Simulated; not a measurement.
# RbH (Fm-3m): phonons against volume, part 2 of 3

Which modes of RbH drive its thermal expansion?

DFT LDA, scalar-relativistic, plane waves, PAW.

So far. Step 2 (A first coarse run): The start is under -1.5 GPa at this level and looks like an insulator or semiconductor on this mesh. Step 5 (Tight relaxation): The residual pressure is -3.5e-4 GPa, small enough for phonons.

The database entry behind the starting cell differs from later determinations by our own check (0.1 to 0.3 % short, probably kX units), so it need not match the best structure at ambient conditions.

### 6. Lattice dynamics at this volume, V/V0 1

Phonons at this volume give one point of F(V, T); meshes stay fixed along the series.

File input.yaml:

```yaml
crystal:
  lattice:
    - [0.0, 2.8931946391, 2.8931946391]
    - [2.8931946391, 0.0, 2.8931946391]
    - [2.8931946391, 2.8931946391, 0.0]
  atoms:
    - { symbol: Rb, position: [0.0, 0.0, 0.0] }
    - { symbol: H, position: [0.5, 0.5, 0.5] }
kpoints:
  mp_grid: { grid: [8, 8, 8] }
hamiltonian:
  xc: lda
scf:
  occupations: { method: fixed }
output:
  eigenvalues: true
phonons:
  method: dfpt
  dielectric: true
  rigid_motions: translations
  qmesh: [4, 4, 4]
  temperatures: { t_max: 1000, t_step: 50 }
  qpath:
    path:
      - [[0.0, 0.0, 0.0], [0.5, 0.0, 0.5], [0.625, 0.25, 0.625]]
      - [[0.375, 0.375, 0.75], [0.0, 0.0, 0.0], [0.5, 0.5, 0.5], [0.5, 0.25, 0.75], [0.5, 0.0, 0.5]]
    npoints: 10
```

On the command line:

```console
dft run input.yaml --threads 2 --pin off --max-ram 5120MiB --backend cpu --events-out ev --progress --plain --runs-dir out
```

Numbers of over 12 decimals in the logs are rounded to 6 here.

Output:

```text
[...]
Crystal: 2 atoms, lattice volume = 48.435 Å³
Basis set: ecut = 420 eV, 941 PW (Γ), exchange–correlation on 60×60×60 points (8 copies of the dense FFT grid, shifted against one another)
Bands: 9, of which v1, the nominal top of the filled ones, is band 5 counted from 1 (4 counted from 0)
Symmetry: 48 space group operations
k-points: 59 of 512 (irreducible under 8 space group operations, time reversal used)
[...]
SCF iter   1: F=—  HF=-3186.799424 eV  |F-HF|=—  |Δ(HF+E_count)|=         —  Δρ=9.41e-3  dr2=4.23e-2  ethr=1.77e-3  ⟨swp⟩=5.5  Hψ=3506  notcnv=0  defer=112
[...]
SCF iter   7: F=-3186.785043 eV  HF=-3186.785043 eV  |F-HF|=2.73e-12  |Δ(HF+E_count)|=  3.08e-10  Δρ=1.76e-7  dr2=7.55e-12  ethr=1.00e-12  ⟨swp⟩=9.9  Hψ=3483  notcnv=0
SCF 1 converged in 7 iterations: F = -3186.785043 eV  dr2 = 7.55e-12
[...]
DFPT response loops at Γ: preconditioner auto → none (the input reference at scf.mixing.eps_inf says where Resta's filter doesn't serve); β = 0.50; Broyden in place of MSR1
── the response to a field inside a basis, on 8×8×8 k-points: an SCF that follows is theirs, and a resumed run solves both again ──
Bands: 6, of which v1, the nominal top of the filled ones, is band 5 counted from 1 (4 counted from 0)
k-points: 60 of 512 (irreducible under 12 space group operations)
[...]
Eigensolver: Dense (60 Hₖ)
SCF iter   1: F=—  HF=-3186.784886 eV  |F-HF|=—  |Δ(HF+E_count)|=         —  Δρ=1.51e-4  dr2=1.84e-6  ethr=1.00e-1
[...]
SCF iter   3: F=-3186.784887 eV  HF=-3186.784887 eV  |F-HF|=1.89e-9  |Δ(HF+E_count)|=   3.62e-7  Δρ=7.23e-6  dr2=8.31e-9  ethr=4.01e-9
SCF 1 converged in 3 iterations: F = -3186.784887 eV  dr2 = 8.31e-9
[...]
NSCF: frozen V_eff on 29 k-points
[...]
DFPT response loops at q = (0, 0, -0.5) (fractional): preconditioner auto → Resta (q_TF=auto, 2.097 Å⁻¹)  ε∞=5.0 (no band partly filled); β = 1.00, the filter's whole step (`scf.mixing.beta` (0.50) is not read by the response loops at its default; to damp them type it under 1.00, their step now; it binds the ground state too); Broyden in place of MSR1
[...]
SCF converged after 7 iterations
Free energy (F): -3186.785043 eV
[...]
Internal energy: -3186.785043 eV  (E = F + TS)
E sigma→0 (E₀):  -3186.785043 eV
Fermi energy:    2.887740 eV
[...]
--- Band table (eV; the first three rows and the last of 59) ---
[...]
--- Phonons (Γ-DFPT): 2 representative perturbations + reference, on 59 of 512 k-points (Σ response iterations 6) ---
  k mesh reduced under 8 symmetry operations, with k and −k counted as one. Each operation leaves every solved perturbation unchanged. A smaller set is not considered because the run solves the response to a homogeneous field
  ASR residual: 1.634e-4 → 0.000e0 eV/Å²; symmetrization residual: 7.736e-8 eV/Å²
  ASR residual per site (eV/Å²): 1.63e-4 7.98e-5
  Γ frequencies (cm⁻¹): 0.00 0.00 0.00 481.99 481.99 481.99
  ε∞ (high-frequency dielectric tensor):
        3.137776    -0.000000     0.000000
       -0.000000     3.137776     0.000000
        0.000000     0.000000     3.137776
  ε⁰ (static dielectric tensor: ions relaxed, cell fixed):
        7.808264     0.000000    -0.000000
        0.000000     7.808264     0.000000
       -0.000000     0.000000     7.808264
  ε⁰ − ε∞ (ionic part):
        4.670488     0.000000    -0.000000
        0.000000     4.670488     0.000000
       -0.000000     0.000000     4.670488
  softest optical mode at Γ: 481.99 cm⁻¹; the repairs (sum rule, projections) moved no ω² at Γ by more than (4.65 cm⁻¹)²
  Born effective charges Z* (e; rows j = field, columns β = displacement):
    site 0:
         1.03151    0.00000   -0.00000
         0.00000    1.03151   -0.00000
        -0.00000   -0.00000    1.03151
    site 1:
        -1.03151   -0.00000    0.00000
        -0.00000   -1.03151    0.00000
         0.00000    0.00000   -1.03151
  Z* charge neutrality: 1.173e-3 e pre-enforcement
  solved inside a basis spanned on kpoints, on 8×8×8 k-points, its susceptibility summed on 12×12×12: ε∞ is read to err by 7.3e-3, Z* by 1.0e-2 e (field_mesh: kpoints solves on kpoints); Z* is corrected for what the basis lacks
  optical modes at Γ without the LO–TO term, one row a degenerate level:
      ω (cm⁻¹)  modes    IR ((D/Å)²/amu)
        481.99      3            73.9206
  optical modes at Γ + LO–TO along q̂ = [1.0000, 0.0000, 0.0000]:
      ω (cm⁻¹)  modes    IR ((D/Å)²/amu)
        481.99      2            49.2804
        760.34      1            24.6402
  optical modes at Γ + LO–TO along q̂ = [0.0000, 1.0000, 0.0000]:
      ω (cm⁻¹)  modes    IR ((D/Å)²/amu)
        481.99      2            49.2804
        760.34      1            24.6402
  optical modes at Γ + LO–TO along q̂ = [0.0000, 0.0000, 1.0000]:
      ω (cm⁻¹)  modes    IR ((D/Å)²/amu)
        481.99      2            49.2804
        760.34      1            24.6402
--- Phonons (arbitrary-q DFPT): 8 irreducible q on the 4×4×4 mesh ---
  q = [0.0000, 0.0000, 0.0000] (star 1, of the zone-centre solve; hermiticity 1.82e-7, symmetrization 5.22e-15): -0.00 0.00 0.00 481.99 481.99 481.99
  q = [0.0000, 0.0000, 0.2500] (star 8, 2 solved perturbations on 288 of 512 k-point pairs; hermiticity 7.49e-8, symmetrization 1.87e-13): 43.05 43.05 66.21 521.77 521.77 760.12
[...]
q = [0.0000, 0.2500, 0.2500] (star 6, 4 solved perturbations in 528 linear systems a pass and spin channel, the states on 164 of 512 k-point pairs; hermiticity 8.74e-8, symmetrization 9.02e-14): 38.32 38.32 78.81 512.47 512.47 712.61
[...]
sum rule: each row above includes the acoustic sum rule's correction from the zone centre's row sums; it moved no ω² by more than (4.64 cm⁻¹)²
  mesh force constants: q→R imaginary residual 3.47e-18; ASR residual 1.634e-4 → 0.000e0 eV/Å²; symmetrization residual 1.554e-15 eV/Å²
  interpolated dispersion: 63 rows × 6 modes
  density of states and harmonic sums: on the 20×20×20 q-mesh, interpolated from the force constants of a 4×4×4 supercell (with the dipole–dipole term)
  largest difference from the sums on the solved wave vectors: F 1.37e-2 eV, S 1.78e-5 and C_V 3.97e-6 eV/K
  zero-point energy: 0.122807 eV/cell   skipped modes (ω ≤ 0): 3   left out of the sums: 6.25e-5 of the cell's modes: C_V's classical limit lies that fraction below 3 k_B per atom; for a crystal, a wire or a layer, F and S can be off by more, and a phonons.interpolated_qmesh denser along its periods is the remedy for the sampling
```

Run time: 2.2 min. Hardware: 2 threads of Arm Neoverse V2, shared host; peak memory 0.68 GiB; 2.8 min of CPU time.

Numbers from this step:

* Γ frequencies: 0, 0, 0, 482.0, 482.0, 482.0 cm⁻¹ (negative: imaginary)
* lowest frequency on the path: 0 cm⁻¹
* zero-point energy: 0.1228 eV/cell
* point group: m-3m
* highest frequency: 760.3 cm⁻¹
* Debye temperature from the second moment: 794 K

LO-TO term included. Phonon branches along the path, in cm⁻¹:

| point | branch 1 | branch 2 | branch 3 | branch 4 | branch 5 | branch 6 |
| --- | --- | --- | --- | --- | --- | --- |
| Γ | 0 | 0 | 0 | 482 | 482 | 760 |
| halfway | 38 | 38 | 79 | 512 | 512 | 713 |
| X | 51 | 51 | 92 | 526 | 526 | 609 |
| halfway | 53 | 60 | 90 | 531 | 558 | 605 |
| U | 57 | 74 | 84 | 542 | 593 | 624 |
| jump to K | 57 | 74 | 84 | 542 | 593 | 624 |
| halfway | 48 | 51 | 74 | 530 | 534 | 741 |
| Γ | 0 | 0 | 0 | 482 | 482 | 760 |
| halfway | 43 | 43 | 66 | 522 | 522 | 760 |
| L | 57 | 57 | 95 | 556 | 556 | 759 |
| halfway | 59 | 69 | 88 | 555 | 565 | 702 |
| W | 67 | 77 | 77 | 575 | 575 | 612 |
| halfway | 60 | 61 | 88 | 544 | 572 | 601 |
| X | 51 | 51 | 92 | 526 | 526 | 609 |

The phonon branches as a text plot (rows in cm⁻¹):

```
    744 |******                **********************
    713 |      *             **                      **
    681 |       *           *                          *
    649 |        *         *                            *
    618 |         ****** **                              ***  ***
    586 |               ****                            ******
    554 |              * *******              ***********  ****
    523 |    ************       **         ***                ***
    491 |****                     *********
    459 |
    428 |
    396 |
    364 |
    333 |
    301 |
    269 |
    238 |
    206 |
    174 |
    143 |
    111 |                                        **
     79 |    *********************          *****  **************
     48 |  **************************     ***************    ****
     16 |****                     *********
         Γ           X  U|K            Γ         L        W     X
```

Tetrahedra on 20 20 20, mean over bins of 10 cm⁻¹. Phonon density of states against wavenumber; read off at these points:

| wavenumber (cm⁻¹) | phonon density of states (1/cm⁻¹/cell) |
| --- | --- |
| 5 | 1.2e-4 |
| 25 | 0.00467 |
| 45 | 0.0285 |
| 55 | 0.0939 |
| 65 | 0.0517 |
| 85 | 0.0675 |
| 105 | 0 |
| 125 | 0 |
| 145 | 0 |
| 165 | 0 |
| 185 | 0 |
| 215 | 0 |
| 235 | 0 |
| 255 | 0 |
| 275 | 0 |
| 295 | 0 |
| 315 | 0 |
| 335 | 0 |
| 355 | 0 |
| 375 | 0 |
| 395 | 0 |
| 415 | 0 |
| 435 | 0 |
| 455 | 0 |
| 475 | 0 |
| 495 | 0.00335 |
| 515 | 0.0112 |
| 535 | 0.0285 |
| 555 | 0.0516 |
| 585 | 0.0049 |
| 605 | 0.003 |
| 625 | 0.00403 |
| 645 | 0.00448 |
| 665 | 0.00512 |
| 685 | 0.00587 |
| 705 | 0.0068 |
| 725 | 0.00799 |
| 745 | 0.00977 |
| 755 | 0.0114 |
| 765 | 3.1e-4 |

Harmonic. Thermo, by row:

| T (K) | F_vib (meV/atom) | S (J/mol-atom/K) | C_V (J/mol-atom/K) |
| --- | --- | --- | --- |
| 0 | 61.4 | 0 | 0 |
| 50 | 60.12 | 6.9 | 9.348 |
| 100 | 54.48 | 14.31 | 11.79 |
| 150 | 45.68 | 19.41 | 13.54 |
| 200 | 34.52 | 23.58 | 15.59 |
| 250 | 21.33 | 27.27 | 17.47 |
| 300 | 6.32 | 30.59 | 18.98 |
| 350 | -10.33 | 33.61 | 20.14 |
| 400 | -28.47 | 36.36 | 21.03 |
| 450 | -47.97 | 38.88 | 21.71 |
| 500 | -68.73 | 41.19 | 22.24 |
| 550 | -90.63 | 43.33 | 22.65 |
| 600 | -113.6 | 45.32 | 22.98 |
| 650 | -137.6 | 47.17 | 23.24 |
| 700 | -162.5 | 48.9 | 23.46 |
| 750 | -188.2 | 50.52 | 23.64 |
| 800 | -214.8 | 52.05 | 23.79 |
| 850 | -242.2 | 53.5 | 23.91 |
| 900 | -270.3 | 54.87 | 24.02 |
| 950 | -299 | 56.17 | 24.11 |
| 1000 | -328.5 | 57.41 | 24.19 |

The modes has structure finer than the step of the table below, so its rows give means over 25 cm⁻¹, whole bins alone (the curve runs from -10 to 793 cm⁻¹). Peaks (cm⁻¹: height): H 550.6: 0.0455, 747.6: 0.0102; Rb 55.7: 0.0774, 86.0: 0.0515.

Phonopy on the run's constants, 17x17x17 mesh, Gaussian sigma 5.7 cm⁻¹. Table of modes by wavenumber; means over each step; values in 1/cm⁻¹/cell:

| wavenumber (cm⁻¹) | H | Rb |
| --- | --- | --- |
| 25 | 5.2e-5 | 0.00647 |
| 50 | 1.6e-4 | 0.0512 |
| 75 | 8.2e-5 | 0.0471 |
| 100 | 1.1e-5 | 0.0146 |
| 125 | 0 | 3.0e-6 |
| 150 | 0 | 0 |
| 175 | 0 | 0 |
| 200 | 0 | 0 |
| 225 | 0 | 0 |
| 250 | 0 | 0 |
| 275 | 0 | 0 |
| 300 | 0 | 0 |
| 325 | 0 | 0 |
| 350 | 0 | 0 |
| 375 | 0 | 0 |
| 400 | 0 | 0 |
| 425 | 0 | 0 |
| 450 | 0 | 0 |
| 475 | 4.4e-4 | 4.5e-6 |
| 500 | 0.00529 | 4.0e-5 |
| 525 | 0.0202 | 1.0e-4 |
| 550 | 0.0385 | 7.6e-5 |
| 575 | 0.0143 | 1.9e-5 |
| 600 | 0.00283 | 7.0e-7 |
| 625 | 0.00406 | 0 |
| 650 | 0.00465 | 0 |
| 675 | 0.00546 | 0 |
| 700 | 0.00650 | 5.1e-6 |
| 725 | 0.00788 | 1.5e-5 |
| 750 | 0.00879 | 3.7e-5 |
| 775 | 7.6e-4 | 5.4e-6 |

Born charge (rows field, columns displacement) (e), principal values of the symmetric part by kind of site:

| atom | atoms with these values | low | middle | high | mean |
| --- | --- | --- | --- | --- | --- |
| Rb1 | 1 | 1.03 | 1.03 | 1.03 | 1.03 |
| H2 | 1 | -1.03 | -1.03 | -1.03 | -1.03 |

In full for H2:

```
-1.03  0.00  0.00
 0.00 -1.03  0.00
 0.00  0.00 -1.03
```

ε∞:

```
3.14 0.00 0.00
0.00 3.14 0.00
0.00 0.00 3.14
```

No LO-TO term. The modes at Γ (shares of kinetic energy by element, %):

| mode | frequency (cm⁻¹) | symmetry | Rb % | H % |
| --- | --- | --- | --- | --- |
| 1 | 0.0 | T1u | 99 | 1 |
| 2 | 0.0 | T1u | 99 | 1 |
| 3 | 0.0 | T1u | 99 | 1 |
| 4 | 482.0 | T1u | 1 | 99 |
| 5 | 482.0 | T1u | 1 | 99 |
| 6 | 482.0 | T1u | 1 | 99 |

Displacements in mode 4 (482.0 cm⁻¹), the largest set to 1:
```
Rb1  0.00  0.00 -0.01
H2   0.00 -0.35  1.00
```

No mode is imaginary beyond numerical noise at the solved wavevectors.

### 7. A cell at another volume, V/V0 1.015

Symmetry fixes every atom, so a single point at the scaled cell gives the energy and pressure of this member.

The cell differs from the one that the last finished run ended in (a 4.092 → 4.112 Å, b 4.092 → 4.112 Å, c 4.092 → 4.112 Å).

input.yaml, the sections that differ from step 6:

```yaml
crystal:
  lattice:
    - [0.0, 2.9075888792, 2.9075888792]
    - [2.9075888792, 0.0, 2.9075888792]
    - [2.9075888792, 2.9075888792, 0.0]
  atoms:
    - { symbol: Rb, position: [0.0, 0.0, 0.0] }
    - { symbol: H, position: [0.5, 0.5, 0.5] }
output:
  forces: true
  stress: true
  eigenvalues: true
# kpoints, hamiltonian, scf: as in step 6
# phonons: removed
```

Output:

```text
[...]
Crystal: 2 atoms, lattice volume = 49.162 Å³
Basis set: ecut = 420 eV, 941 PW (Γ)
Bands: 9, of which v1, the nominal top of the filled ones, is band 5 counted from 1 (4 counted from 0)
Symmetry: 48 space group operations
[...]
k-points: 29 of 512
[...]
SCF iter   1: F=—  HF=-3186.798972 eV  |F-HF|=—  |Δ(HF+E_count)|=         —  Δρ=9.35e-3  dr2=4.25e-2  ethr=1.77e-3  ⟨swp⟩=5.4  Hψ=1725  notcnv=0  defer=52
[...]
SCF iter   6: F=-3186.784552 eV  HF=-3186.784552 eV  |F-HF|=4.12e-10  |Δ(HF+E_count)|=   1.98e-9  Δρ=1.20e-6  dr2=6.94e-10  ethr=7.62e-11  ⟨swp⟩=6.3  Hψ=1552  notcnv=0
SCF 1 converged in 6 iterations: F = -3186.784552 eV  dr2 = 6.94e-10
[...]
SCF converged after 6 iterations
Free energy (F): -3186.784552 eV
[...]
Internal energy: -3186.784552 eV  (E = F + TS)
E sigma→0 (E₀):  -3186.784552 eV
Fermi energy:    2.767992 eV
[...]
--- Stress (GPa, compression-positive) ---
       -0.213456       0.000000      -0.000000
       -0.000000      -0.213456       0.000000
       -0.000000       0.000000      -0.213456
  P = ⅓ Tr σ = -0.2135 GPa (-2.135 kbar)
--- Band table (eV; the first three rows and the last of 29) ---
[...]
```

Elapsed: 1.1 s, on 2 threads; peak memory 0.25 GiB.

Numbers from this step:

| Item | Value |
| --- | --- |
| pressure | -0.2135 GPa |
| gap on the k-mesh | 2.442 eV |
| volume per atom | 24.58 Å³ |

At this level the gap is 2.44 eV on the k-mesh of the self-consistent run, which can miss the band edges.

### 8. Lattice dynamics at this volume, V/V0 1.015

Phonons at this volume give one point of F(V, T); meshes stay fixed along the series.

input.yaml, the sections that differ from step 7:

```yaml
output:
  eigenvalues: true
phonons:
  method: dfpt
  dielectric: true
  rigid_motions: translations
  qmesh: [4, 4, 4]
  temperatures: { t_max: 1000, t_step: 50 }
  qpath:
    path:
      - [[0.0, 0.0, 0.0], [0.5, 0.0, 0.5], [0.625, 0.25, 0.625]]
      - [[0.375, 0.375, 0.75], [0.0, 0.0, 0.0], [0.5, 0.5, 0.5], [0.5, 0.25, 0.75], [0.5, 0.0, 0.5]]
    npoints: 10
# crystal, kpoints, hamiltonian, scf: as in step 7
```

Output:

```text
[...]
Crystal: 2 atoms, lattice volume = 49.162 Å³
Basis set: ecut = 420 eV, 941 PW (Γ), exchange–correlation on 60×60×60 points (8 copies of the dense FFT grid, shifted against one another)
Bands: 9, of which v1, the nominal top of the filled ones, is band 5 counted from 1 (4 counted from 0)
Symmetry: 48 space group operations
k-points: 59 of 512 (irreducible under 8 space group operations, time reversal used)
[...]
optical modes at Γ + LO–TO along q̂ = [0.0000, 1.0000, 0.0000]:
      ω (cm⁻¹)  modes    IR ((D/Å)²/amu)
        469.30      2            49.3438
        750.63      1            24.6719
  optical modes at Γ + LO–TO along q̂ = [0.0000, 0.0000, 1.0000]:
      ω (cm⁻¹)  modes    IR ((D/Å)²/amu)
        469.30      2            49.3438
        750.63      1            24.6719
--- Phonons (arbitrary-q DFPT): 8 irreducible q on the 4×4×4 mesh ---
[...]
interpolated dispersion: 63 rows × 6 modes
[...]
[key lines of the parts left out:]
SCF converged after 7 iterations
Free energy (F): -3186.784552 eV
Fermi energy:    2.768011 eV
```

The job ended after 2.1 min (2 threads; peak memory 0.69 GiB; 2.9 min of CPU time).

No mode is imaginary beyond numerical noise at the solved wavevectors. The highest zone-centre mode (no LO–TO term) moved by -2.6 % for a volume change of +1.5 %.

### 9. A cell at another volume, V/V0 0.985

Symmetry fixes every atom, so a single point at the scaled cell gives the energy and pressure of this member.

The cell differs from the one that the last finished run ended in (a 4.112 → 4.071 Å, b 4.112 → 4.071 Å, c 4.112 → 4.071 Å).

input.yaml, the sections that differ from step 8:

```yaml
crystal:
  lattice:
    - [0.0, 2.8786557272, 2.8786557272]
    - [2.8786557272, 0.0, 2.8786557272]
    - [2.8786557272, 2.8786557272, 0.0]
  atoms:
    - { symbol: Rb, position: [0.0, 0.0, 0.0] }
    - { symbol: H, position: [0.5, 0.5, 0.5] }
output:
  forces: true
  stress: true
  eigenvalues: true
# kpoints, hamiltonian, scf: as in step 8
# phonons: removed
```

Output:

```text
[...]
Crystal: 2 atoms, lattice volume = 47.709 Å³
Basis set: ecut = 420 eV, 941 PW (Γ)
Bands: 9, of which v1, the nominal top of the filled ones, is band 5 counted from 1 (4 counted from 0)
Symmetry: 48 space group operations
[...]
k-points: 29 of 512
[...]
Free energy (F): -3186.784521 eV
[...]
Internal energy: -3186.784521 eV  (E = F + TS)
E sigma→0 (E₀):  -3186.784521 eV
Fermi energy:    3.012092 eV
[...]
--- Stress (GPa, compression-positive) ---
        0.228757      -0.000000       0.000000
        0.000000       0.228757       0.000000
        0.000000      -0.000000       0.228757
  P = ⅓ Tr σ = 0.2288 GPa (2.288 kbar)
--- Band table (eV; the first three rows and the last of 29) ---
[...]
[key lines of the parts left out:]
SCF converged after 6 iterations
```

It took 1.2 s on 2 threads; peak memory 0.26 GiB; 0.89 s of CPU time.

The run ends at a pressure of 0.23 GPa.

### 10. Lattice dynamics at this volume, V/V0 0.985

Phonons at this volume give one point of F(V, T); meshes stay fixed along the series.

input.yaml, the sections that differ from step 9:

```yaml
output:
  eigenvalues: true
phonons:
  method: dfpt
  dielectric: true
  rigid_motions: translations
  qmesh: [4, 4, 4]
  temperatures: { t_max: 1000, t_step: 50 }
  qpath:
    path:
      - [[0.0, 0.0, 0.0], [0.5, 0.0, 0.5], [0.625, 0.25, 0.625]]
      - [[0.375, 0.375, 0.75], [0.0, 0.0, 0.0], [0.5, 0.5, 0.5], [0.5, 0.25, 0.75], [0.5, 0.0, 0.5]]
    npoints: 10
# crystal, kpoints, hamiltonian, scf: as in step 9
```

Output:

```text
[...]
Crystal: 2 atoms, lattice volume = 47.709 Å³
Basis set: ecut = 420 eV, 941 PW (Γ), exchange–correlation on 60×60×60 points (8 copies of the dense FFT grid, shifted against one another)
Bands: 9, of which v1, the nominal top of the filled ones, is band 5 counted from 1 (4 counted from 0)
Symmetry: 48 space group operations
k-points: 59 of 512 (irreducible under 8 space group operations, time reversal used)
[...]
optical modes at Γ + LO–TO along q̂ = [0.0000, 1.0000, 0.0000]:
      ω (cm⁻¹)  modes    IR ((D/Å)²/amu)
        494.91      2            49.2238
        770.32      1            24.6119
  optical modes at Γ + LO–TO along q̂ = [0.0000, 0.0000, 1.0000]:
      ω (cm⁻¹)  modes    IR ((D/Å)²/amu)
        494.91      2            49.2238
        770.32      1            24.6119
--- Phonons (arbitrary-q DFPT): 8 irreducible q on the 4×4×4 mesh ---
[...]
interpolated dispersion: 63 rows × 6 modes
[...]
[key lines of the parts left out:]
SCF converged after 7 iterations
Free energy (F): -3186.784521 eV
Fermi energy:    3.012116 eV
```

The job ended after 2.1 min (2 threads; peak memory 0.67 GiB; 2.9 min of CPU time).

No mode is imaginary beyond numerical noise at the solved wavevectors. The highest zone-centre mode (no LO–TO term) moved by +2.7 % for a volume change of -1.5 %.

[end of part 2 of 3]

[Logs are printed without paths, hosts, clocks, repeated set-up lines and the standing remarks that a program may print on its own settings, such as how far it seeks lower states.]

[Hosts, paths, dates, database ids (printed as entryN), source tags and the programs' standing remarks are cut or masked in the printed files.]

[A step with changed settings may run another functional than the one named; its input shows which.]

[Of the runs on displaced cells, only some may be shown.]
